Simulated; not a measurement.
## YbZn (Pm-3m): heat capacity C_V against temperature, fitted and tested on a withheld row

System: YbZn (Pm-3m), 1 Yb and 1 Zn in the cell. Cell as run: a = 3.498, b = 3.498, c = 3.498 Å, angles 90.0, 90.0, 90.0°, 2 atoms. From the study “YbZn (Pm-3m): phonons and vibrational spectra”.

Method: DFT PBEsol, scalar-relativistic, plane waves, PAW. Settings shared by all rows: cutoff 420 eV, 12×12×12 k-mesh, 4×4×4 q-mesh, Methfessel-Paxton occupations, smearing width 0.2 eV. The phonon runs are without spin polarisation, although Yb often carries a moment. The 4f shell is treated without a U, so valence and screening may be off. Spin-orbit coupling is left out, which can matter for the heavy elements here. These are harmonic frequencies at zero temperature: anharmonic shifts, linewidths and thermal expansion are left out.

Harmonic thermodynamic functions per atom, from the density of states. Interpolated from a 4×4×4 q mesh.

The table, with one value held back:

```tsv
temperature (K)	heat capacity C_V (J/mol-atom/K)
0	0.00
50	13.93
100	21.12
200	23.89
300	?
400	24.67
500	24.77
600	24.82
700	24.85
800	24.87
900	24.89
1000	24.90
```

**Question.** What heat capacity C_V should the row at temperature = 300 K hold? Fit a suitable law to the other rows.

**Law.** At high temperature the harmonic heat capacity approaches 3R as C_V = 3R (1 − Θ²/20T² + b/T⁴), a parabola in 1/T², with Θ the second-moment Debye temperature. Only rows above 0.85 × 3R are used. In symbols, C_V = c0 + c1 w + c2 w², w = 10⁴/T², with heat capacity C_V in J/mol-atom/K.

**Fit.** Least squares on 8 rows gives c0 = 24.9417, c1 = -4.3839 and c2 = 0.70847.

```tsv
temperature (K)	w	computed	fit	computed − fit
200	0.25	23.89	23.890	0.000
400	0.0625	24.67	24.670	0.000
500	0.04	24.77	24.767	0.003
600	0.027778	24.82	24.820	0.000
700	0.020408	24.85	24.853	-0.003
800	0.015625	24.87	24.873	-0.003
900	0.012346	24.89	24.888	0.002
1000	0.01	24.90	24.898	0.002
```

The intercept, 24.94, stands against 3R = 24.94 J/(mol K). From the linear term, Θ = √(−20 × 10⁴ c1 / c0) = 187 K.

**Prediction.** At temperature = 300 K, w = 0.11111, so the law predicts 24.463 J/mol-atom/K. The computed value is 24.46 J/mol-atom/K, within one unit of its last digit of the prediction. The row lies between fitted rows, so this is an interpolation. The miss is of the size of the rounding of the printed values.

Cost of the run (DFPT phonons, PBEsol, YbZn, 2 atoms, k-mesh 12×12×12, cutoff 420 eV, q-mesh 4×4×4): 85 s of wall time on 8 threads of AMD EPYC 9R45 (Zen 5), shared host.

[Logs are printed without paths, hosts, clocks, repeated set-up lines and the standing remarks that a program may print on its own settings, such as how far it seeks lower states.]

[Hosts, paths, dates, database ids (printed as entryN), source tags and the programs' standing remarks are cut or masked in the printed files.]
